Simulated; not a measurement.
# Bands by layer and vacuum level of the (110) face of CsCl-type AlRu (20-atom slab), part 2 of 3

How far below the vacuum do the levels of the (110) face of CsCl-type AlRu (20-atom slab) lie, and where along the normal do they sit?

DFT, PBEsol, plane-wave PAW, scalar-relativistic; PAW set soft_1.

So far, work function, upper face (eV): step 2 (relaxing the atoms) 4.79.

### Step 3. Bands by layer

This is the main run. States are solved along the surface zone's path and weighed by where they lie along the normal, since photoemission sees the top layers.

input.yaml

```yaml
crystal:
  lattice:
    - [2.9916, 0.0, 0.0]
    - [0.0, 4.2307612932, 0.0]
    - [0.0, 0.0, 35.0384258194]
  atoms:
    - { symbol: Al, position: [1.0, 0.0, 0.769650108] }
    - { symbol: Ru, position: [0.5, 0.5, 0.7690999469] }
    - { symbol: Al, position: [1.0, 0.5, 0.7099995666] }
    - { symbol: Ru, position: [0.5, 0.0, 0.7098274263] }
    - { symbol: Al, position: [1.0, 0.0, 0.6503072592] }
    - { symbol: Ru, position: [0.5, 0.5, 0.6505126538] }
    - { symbol: Al, position: [1.0, 0.5, 0.590559747] }
    - { symbol: Ru, position: [0.5, 0.0, 0.590559747] }
    - { symbol: Al, position: [1.0, 0.0, 0.530186582] }
    - { symbol: Ru, position: [0.5, 0.5, 0.530186582] }
    - { symbol: Al, position: [1.0, 0.5, 0.469813418] }
    - { symbol: Ru, position: [0.5, 0.0, 0.469813418] }
    - { symbol: Al, position: [1.0, 0.0, 0.409440253] }
    - { symbol: Ru, position: [0.5, 0.5, 0.409440253] }
    - { symbol: Ru, position: [0.5, 0.0, 0.3494873462] }
    - { symbol: Al, position: [1.0, 0.5, 0.3496927408] }
    - { symbol: Al, position: [1.0, 0.0, 0.2900004334] }
    - { symbol: Ru, position: [0.5, 0.5, 0.2901725737] }
    - { symbol: Ru, position: [0.5, 0.0, 0.2309000531] }
    - { symbol: Al, position: [1.0, 0.5, 0.230349892] }
kpoints:
  mp_grid: { grid: [12, 10, 1] }
scf:
  occupations: { method: fermi_dirac, width: 0.05 }
  n_extra_bands: 16
hamiltonian:
  xc: pbesol
  pseudopotentials: { kind: paw, paw: { folder: soft_1 }, xc_functional: pbe }
output:
  forces: true
  write_potential: true
  volumetric_format: []
  dos:
    projected:
      site_lists:
        layer_1: [0, 1]
        layer_2: [2, 3]
        layer_3: [5, 4]
        middle: [8, 9, 10, 11]
        other_layers: [6, 7, 12, 13, 14, 15, 16, 17, 18, 19]
    de: 0.05
    e_range: [-30, 12]
    method: { smearing: { sigma: 0.15, scheme: gaussian } }
  eigenstates:
    kpoints:
      - [0.5, 0.0, 0.0]
      - [0.45, 0.0, 0.0]
      - [0.4, 0.0, 0.0]
      - [0.35, 0.0, 0.0]
      - [0.3, 0.0, 0.0]
      - [0.25, 0.0, 0.0]
      # [... 28 more points ...]
      - [0.5, 0.125, 0.0]
      - [0.5, 0.0625, 0.0]
    e_range: [-8.0, 4.0]
    unfold:
      supercell_matrix: [[1, 0, 0], [0, 1, 0], [0, 0, 1]]
      layers:
        axis: 3
        edges: [0.116676, 0.319933, 0.410604, 0.589396, 0.680254, 0.883809]
```

Started as:

```sh
dft run input.yaml --threads 4 --pin off --max-ram 11264MiB --backend cpu --events-out ev --progress --plain --runs-dir out
```

Numbers of over 12 decimals in the logs are rounded to 6 here.

Output:

```text
[...]
Crystal: 20 atoms, lattice volume = 443.472 Å³
Basis set: ecut = 420 eV, 8575 PW (Γ), exchange–correlation on 40×60×480 points (8 copies of the dense FFT grid, shifted against one another)
Bands: 111, of which v1, the nominal top of the filled ones, is band 95 counted from 1 (94 counted from 0)
Symmetry: 8 space group operations
[...]
k-points: 42 of 120
[...]
SCF iter   1: F=—  HF=-63429.840462 eV  |F-HF|=—  |Δ(HF+E_count)|=         —  Δρ=8.38e-2  dr2=1.73e2  ethr=3.10e-3  ⟨swp⟩=8.9  Hψ=21978  notcnv=0  defer=54
[...]
SCF iter  10: F=-63419.560514 eV  HF=-63419.560514 eV  |F-HF|=6.34e-8  |Δ(HF+E_count)|=   5.72e-7  Δρ=3.13e-6  dr2=8.95e-8  ethr=5.26e-11  ⟨swp⟩=23.5  Hψ=47364  notcnv=0
SCF 1 converged in 10 iterations: F = -63419.560514 eV  dr2 = 8.95e-8
[...]
NSCF: frozen V_eff on 36 k-points
[...]
SCF converged after 10 iterations
Free energy (F): -63419.560514 eV
[...]
Internal energy: -63419.421470 eV  (E = F + TS)
E sigma→0 (E₀):  -63419.490992 eV
Entropy (-TS):   -0.139044 eV (-6.952 meV/atom)
Fermi energy:    7.753133 eV
[...]
--- Forces (eV/Å), atoms counted from 1 ---
  atom   1  Al     0.00000000     0.00000000    -0.01848240
  atom   2  Ru     0.00000000     0.00000000     0.00107092
  atom   3  Al     0.00000000     0.00000000    -0.00103263
  atom   4  Ru     0.00000000     0.00000000     0.01020716
  atom   5  Al     0.00000000     0.00000000     0.00618160
  atom   6  Ru     0.00000000     0.00000000    -0.01733056
  atom   7  Al     0.00000000     0.00000000    -0.12677343
  atom   8  Ru     0.00000000     0.00000000    -0.09956419
  atom   9  Al    -0.00000000     0.00000000     0.00211132
  atom  10  Ru     0.00000000     0.00000000    -0.00630567
  atom  11  Al    -0.00000000     0.00000000    -0.00211132
  atom  12  Ru     0.00000000     0.00000000     0.00630567
  atom  13  Al     0.00000000     0.00000000     0.12677343
  atom  14  Ru     0.00000000     0.00000000     0.09956419
  atom  15  Ru     0.00000000     0.00000000     0.01733056
  atom  16  Al     0.00000000     0.00000000    -0.00618160
  atom  17  Al     0.00000000     0.00000000     0.00103263
  atom  18  Ru     0.00000000     0.00000000    -0.01020716
  atom  19  Ru     0.00000000     0.00000000    -0.00107092
  atom  20  Al     0.00000000     0.00000000     0.01848240
  max |Σ_I F_I| component: 1.04e-17 eV/Å
--- Band table (eV; the first three rows and the last of 42) ---
  k-point 0: bands = [... 91 lower, 7.5562, 7.6587, 7.6679, 7.7139, 7.8295, 7.8378, 7.8699, 7.8704, ... 12 higher]
  k-point 1: bands = [... 91 lower, 7.5245, 7.5620, 7.6937, 7.7317, 7.7431, 7.8322, 7.8836, 7.9207, ... 12 higher]
  k-point 2: bands = [... 91 lower, 7.4024, 7.5419, 7.5486, 7.7302, 7.8271, 7.8858, 7.9468, 7.9877, ... 12 higher]
  k-point 41: bands = [... 91 lower, 7.4163, 7.4208, 7.4208, 7.9009, 7.9009, 8.2624, 8.2624, 8.4653, ... 12 higher]
```

It took 2.8 min on 4 threads of Intel Xeon at 2.50GHz (Skylake/Cascade Lake), shared host; peak memory 2.4 GiB; 10 min of CPU time.

Numbers from this step:

| Property | Result |
| --- | --- |
| free energy | -63419.5605 eV |
| energy at zero smearing | -63419.4910 eV |
| smearing term TS | 0.1390 eV |
| Fermi energy | 7.753 eV |
| zero of energy | Fermi level |
| share of occupied states in no projected shell | 0.01 of the occupied states in the window |
| DOS at the Fermi level | 16.91 states/eV/cell |
| work function, upper face | 4.799 eV |
| work function, lower face | 4.799 eV |

A(k,E), total over k along the path and E. Zero: Fermi level.

Ten even steps from '_' (0.3 eV⁻¹) to '@' (18.5 eV⁻¹), each cell a mean:
```
----::::::..____________........::::::::::::........::..________..::------
====::::..__________......::------------::::::::....::::::::::--==++++====
::::........______................______________....::::----==++++--::::::
::::..........______________________________..........::::--------::::::::
::--::......::::..____________..............__________..::::::::::::::::::
----==--::::::------------==============::..________..----::--::::::------
----==++------++##########**++==============::....::++========--====------
----==++++==**##%%%%##********====------==++**####@@##****++++**====------
----==++%%%%##****##%%%%%%########**++****##%%%%@@%%##******++====--------
------==++**++====++******######%%@@@@@@%%##########******++==========----
--====--------------::::::--------------==++**##********++++++**++======--
----::::..::::====::::::::::----==++++++******++====--==========----------
::::::--++##%%##++++====------========================++++====----::::::::
::::--++******++**********++==------------::::::--++**++======--------::::
====++++==::........::::::----::::::::::::::::::--::....::::::----========
++++++::..________________..::::::..::::....::::..__________..::::--==++++
====::::..____________________................______........::::----======
++::......::::..__________......................::::------------==++++++++
..::............::::::::::::::::............::::==++==----------::........
__........________......____....::::..::::::::--::..______________________
____......______________________..::::::::::::..__________________________
______....________________________..::::..________________________________
```
Columns: k along the path (Å⁻¹) from 0 to 3.59 (not evenly spaced); rows upwards: E (eV) from -7.7 to 3.07.

A(k,E), top over k along the path and E. Zero: Fermi level.

Ten even steps from '_' (0.06 eV⁻¹) to '@' (3.73 eV⁻¹), each cell a mean:
```
--::::::::..____________........::--::::::::..........__________..::------
==--::::..______________....::--::::................::::....::::--++======
::..........______________..____________________....::::------==++--::::::
::::......::::..__________________________..::::::::::------====--::::::::
----::..::::::--::..____..........::::::----....______..--::::----::::::--
--====--::::----==++====++++**********++--..________..------==--::--------
======++--====++##%%@@@@@@##**++++====++++==::....::++++==++==--==========
--====++++++**####%%%%######**++==------==++####%%@@%%####******++====----
::----==##%%****##%%@@@@@@%%%%%%%%##****######%%@@@@##******++++==----::::
::----==++##**++========++++****##%%@@@@@@%%%%%%%%##********++====++==--::
++++**++++==++----::::::::::------------==++########****++++++++++++++++++
====--::..::::====--::::::----==++********####****++====++++====----======
::::::--==**####**++++++==--------------------------==========----::::::::
------==**++======++++++++==--::::::------::::::::--==------------==------
====++++--..____........::--::::::::::::::::..::::..........::::----======
======::__________________..::::::::::::::......____________..::::--======
==--::::::..__________________................____....::::::::--------====
==::......::::..__________....................::------------------========
..::............::::::::::::::::::........::::::--------::::::::..........
____......________......______....::::::::::::::..________________________
______....______________________....::::::::..____________________________
________....____________________..........________________________________
```
Columns: k along the path (Å⁻¹) from 0 to 3.59 (not evenly spaced); rows upwards: E (eV) from -7.7 to 3.07.

A(k,E), middle over k along the path and E. Zero: Fermi level.

Ten even steps from '_' (0.10 eV⁻¹) to '@' (5.55 eV⁻¹), each cell a mean:
```
----::::::..____________........::::..::::::........::..______..::--------
++==::....__________......::--========------::::::::::::::::----====++++++
::::..____..__............::..............____......::------======--::::::
----..........________________________________________..::::----::::::----
::::::..........______________________________________........::::::::::::
----==::::::::::::::::::::::------------::..________..----::::::::::------
------++------++##**++++++++====--------==--::......==----==--------------
------==++==**##%%%%****++++++==--------====++**##@@##****++++++==--------
----==**@@@@##**++**%%%%########**++++++**##%%@@@@##**++++++++==----------
----======++==----++****########%%@@@@@@%%****######****++++====--====----
::::::::....::----==::::::--------------==++**********************==----::
--::::::..::::====::::::::::::--====++++++****++==--------======----------
::::::==**##%%%%++======------================++======++++++==--::::::::::
::::--++******************++==------------::::::--++##++++====------::::::
====++++==::......::::::----::::::::::::::....::----::::::::----==========
++++++::..________________..::..............::::..__________..::::--==++++
====::::..____________________................____________....::----======
++::::....::....____________........................::------======++++++++
..::............::::..::::::::::::..........::--==++++==--------::::......
__......__________......____....::::::::::::::--::..______________________
____......______________________..::::::::::::..__________________________
______....________________________..::::::..______________________________
```
Columns: k along the path (Å⁻¹) from 0 to 3.59 (not evenly spaced); rows upwards: E (eV) from -7.7 to 3.07.

Peaks of A(k,E) at the labelled points: for each region the eleven nearest the zero at most, each over 6 % of that point's highest, and the highest may be left out; weight and spread sum the levels within three half widths or 0.3 eV, so near peaks share levels. Peaks of the spectral function, the first 40 of 122 rows:

```tsv
point	weight on	E (eV)	A (1/eV)	weight near the peak	rms spread of levels (eV)
X	total	-5.54	11.89	10	0.208
X	total	-4.58	11.21	12	0.33
X	total	-2.64	7.298	9	0.312
X	total	-2.26	8.828	10	0.341
X	total	-1.62	6.979	7	0.337
X	total	-0.96	7.619	8	0.324
X	total	-0.5	7.726	9	0.355
X	total	0.16	7.6	8	0.319
X	total	1.48	6.462	5	0.244
X	total	2.3	11.01	9	0.2
X	top	-5.52	2.005	1.808	0.208
X	top	-5.14	1.721	2.372	0.36
X	top	-4.52	1.879	2.138	0.359
X	top	-3.88	1.803	1.802	0.268
X	top	-2.26	2.819	2.567	0.262
X	top	-0.98	1.25	1.331	0.291
X	top	-0.48	1.708	1.879	0.344
X	top	0.14	1.783	1.893	0.305
X	top	1.46	1.091	0.948	0.255
X	top	2.3	1.981	1.582	0.185
X	middle	-4.62	3.683	3.957	0.332
X	middle	-4.2	2.685	3.798	0.32
X	middle	-2.7	1.884	1.838	0.28
X	middle	-2.38	1.795	1.985	0.296
X	middle	-1.56	2.344	2.178	0.309
X	middle	-0.94	2.506	2.628	0.339
X	middle	-0.54	2.056	2.907	0.383
X	middle	0.2	2.059	2.209	0.307
X	middle	1.48	2.196	1.449	0.205
X	middle	2.32	3.513	2.944	0.208
Γ	total	-7.04	2.176	1	0
Γ	total	-6.02	5.312	4	0.175
Γ	total	-3.52	14.04	14	0.238
Γ	total	-1.1	17.11	20	0.313
Γ	total	0.06	16.16	14	0.203
Γ	total	1.68	2.616	2	0.187
Γ	total	2.04	2.646	3	0.351
Γ	total	2.52	2.411	3	0.424
Γ	total	3.08	2.217	2	0.278
Γ	top	-7.04	0.418	0.188	0
```

The DOS has structure finer than the step of the table below, so its rows give means over 0.5 eV, whole bins alone (the curve runs from -11.5 to 3.12 eV). Peaks (eV: height): total -5.78: 12.4, -3.38: 23.0, -0.88: 31.4, 2.33: 13.2; Ru 4d -5.88: 5.65, -3.38: 17.1, -0.88: 27.1, 2.33: 8.24; Al 3p -5.78: 2.22, -3.67: 5.98, -1.57: 3.36, 2.42: 3.71; Al 3s -5.67: 4.16; Ru 5s -8.18: 0.799, -7.58: 0.853, -3.77: 0.864, -0.97: 0.629.

* holds the states left over by the projection beside any projected weight of its own. The DOS by E, zero at the Fermi level; means over each step; values in states/eV/cell:

```tsv
E (eV)	total	Ru 4d	Al 3p	Al 3s	Ru 5s	Ru 5p*
-10.5	0	0	0	0	0	0
-10.0	0.00957	0	3.3e-4	0.00332	0.00589	3.3e-5
-9.5	0.482	4.8e-4	0.0396	0.164	0.275	0.00292
-9.0	1.20	0.00565	0.198	0.398	0.583	0.0135
-8.5	1.70	0.0228	0.409	0.555	0.683	0.0286
-8.0	2.18	0.0625	0.642	0.708	0.721	0.0477
-7.5	2.94	0.158	0.967	0.962	0.773	0.0765
-7.0	3.47	0.337	1.19	1.14	0.698	0.102
-6.5	5.07	0.884	1.62	1.71	0.694	0.154
-6.0	10.5	4.25	2.03	3.45	0.514	0.245
-5.5	9.43	4.28	1.82	2.92	0.226	0.192
-5.0	4.55	2.26	1.24	0.824	0.158	0.0618
-4.5	5.60	2.67	1.91	0.631	0.292	0.0906
-4.0	12.9	7.34	4.12	0.626	0.618	0.197
-3.5	21.5	15.0	4.97	0.597	0.619	0.362
-3.0	17.5	13.7	3.17	0.144	0.179	0.283
-2.5	14.0	10.9	2.55	0.140	0.141	0.228
-2.0	19.0	15.3	2.80	0.263	0.354	0.312
-1.5	24.0	19.9	3.03	0.282	0.414	0.365
-1.0	28.9	24.7	2.88	0.264	0.549	0.448
-0.5	26.2	22.5	2.52	0.210	0.424	0.583
0.0	16.5	13.9	1.87	0.158	0.222	0.385
0.5	7.88	5.24	1.82	0.177	0.297	0.351
1.0	4.60	2.64	1.25	0.133	0.284	0.285
1.5	4.43	2.64	1.24	0.0903	0.228	0.235
2.0	6.38	3.97	1.79	0.105	0.241	0.278
2.5	11.5	6.62	3.51	0.530	0.427	0.381
```

This run's widths, added to any smearing of the DOS itself: Gaussian 0.45 eV, Lorentzian 0.2 eV plus 0.03 an eV of depth. The intensity by binding energy, zero at the Fermi level; values in % of the maximum within 13 eV:

```tsv
binding energy (eV)	21.2 eV	40.8 eV	1486.7 eV	8047.8 eV
-1.0	2.59	2.64	2.58	2.62
-0.5	6.42	6.61	6.37	6.37
0.0	38.9	40.5	38.3	37.9
0.5	88.9	90.5	88.3	87.8
1.0	98.0	98.2	98.0	98.1
1.5	84.1	85.9	83.4	83.4
2.0	67.1	70.8	66.0	65.9
2.5	53.3	55.8	52.5	51.9
3.0	55.7	53.7	56.6	57.0
3.5	53.4	49.7	55.4	59.3
4.0	32.1	29.5	34.0	39.1
4.5	16.0	15.0	17.4	21.7
5.0	13.4	13.4	14.8	19.7
5.5	17.3	17.0	20.1	29.4
6.0	15.0	13.9	18.6	30.7
6.5	6.66	6.31	9.19	19.7
7.0	3.22	3.16	5.12	14.3
7.5	1.90	1.91	3.50	12.1
8.0	1.21	1.24	2.55	10.3
8.5	0.820	0.847	1.92	8.66
9.0	0.581	0.596	1.39	6.60
9.5	0.424	0.426	0.866	3.76
10.0	0.326	0.323	0.489	1.50
10.5	0.269	0.266	0.348	0.799
11.0	0.230	0.227	0.281	0.559
```

(Part 2 of 3 ends here.)

[Logs are printed without paths, hosts, clocks, repeated set-up lines and the standing remarks that a program may print on its own settings, such as how far it seeks lower states.]

[Hosts, paths, dates, database ids (printed as entryN), source tags and the programs' standing remarks are cut or masked in the printed files.]

[Maps of the electrostatic potential energy from the program leave out the sawtooth potential of an applied field or a dipole correction, so their vacuum need not be flat; work functions include it.]
